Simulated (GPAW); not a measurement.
# KI (Fm-3m): how ε∞ follows the gap

The empty bands of KI (Fm-3m) are shifted up rigidly by Δ, and ε∞ is computed for each shift.

It takes space group Fm-3m (No. 225, cubic). Conventional cell: a = 7.066 Å, b = 7.066 Å, c = 7.066 Å, α = 90.00°, β = 90.00°, γ = 90.00°. I on site b is surrounded by 6 K at 3.53 Å. Around K on site a lie 6 I at 3.53 Å.

Method: GPAW 26.7.0, PBE, RPA, k-mesh 9×9×9, local fields up to 50 eV, Lorentzian half width 0.15 eV.

Launch of the response step: `OMP_NUM_THREADS=1 python df.py`. The series took 10.4 min in all, its band step included, on 1 thread of Arm Neoverse N1 (shared host).

```
Δ (eV)     ε∞
  0.00  2.616
  0.40  2.547
  0.80      ?
  1.20  2.427
  1.60  2.374
  2.00  2.326
```

With one effective transition at E₀ and fixed dipole strength, ε∞ − 1 = A/(E₀ + Δ), so 1/(ε∞ − 1) is linear in Δ.

Working, on the rows shown:

| x = Δ (eV) | y = 1/(ε∞ − 1) |
| --- | --- |
| 0 | 0.618812 |
| 0.4 | 0.646412 |
| 1.2 | 0.700771 |
| 1.6 | 0.727802 |
| 2 | 0.754148 |

Means: x̄ = 1.04, ȳ = 0.68959. Σ(x − x̄)(y − ȳ) = 0.1864, Σ(x − x̄)² = 2.752. Slope = 0.1864 / 2.752 = 0.06773; intercept = ȳ − slope · x̄ = 0.61914. Turned back into ε∞, the line misses the rows shown by at most 0.00087.

Q: Predict the last column of the withheld row from the fit.

A: At x = 0.8 the line gives y = 0.67333, that is 2.485. The run gave 2.484, so the interpolation is off by 0.0012, 0.4 % of the range in the table.

Refitted with all rows, the slope is 0.0677 and the intercept 0.61927. These give E₀ = intercept/slope = 9.1 eV, far above the least direct gap of 3.98 eV: most of the screening comes from transitions well over the edge. Over the first step ε∞ falls by 7 % per eV. Excitons are left out; PBE gaps are as a rule too small. The values come from a sum over the points of one k-mesh and carry its error, which grows as the direct gap shrinks. Spin-orbit coupling is left out.

[Logs are printed without paths, hosts, clocks, repeated set-up lines and the standing remarks that a program may print on its own settings, such as how far it seeks lower states.]
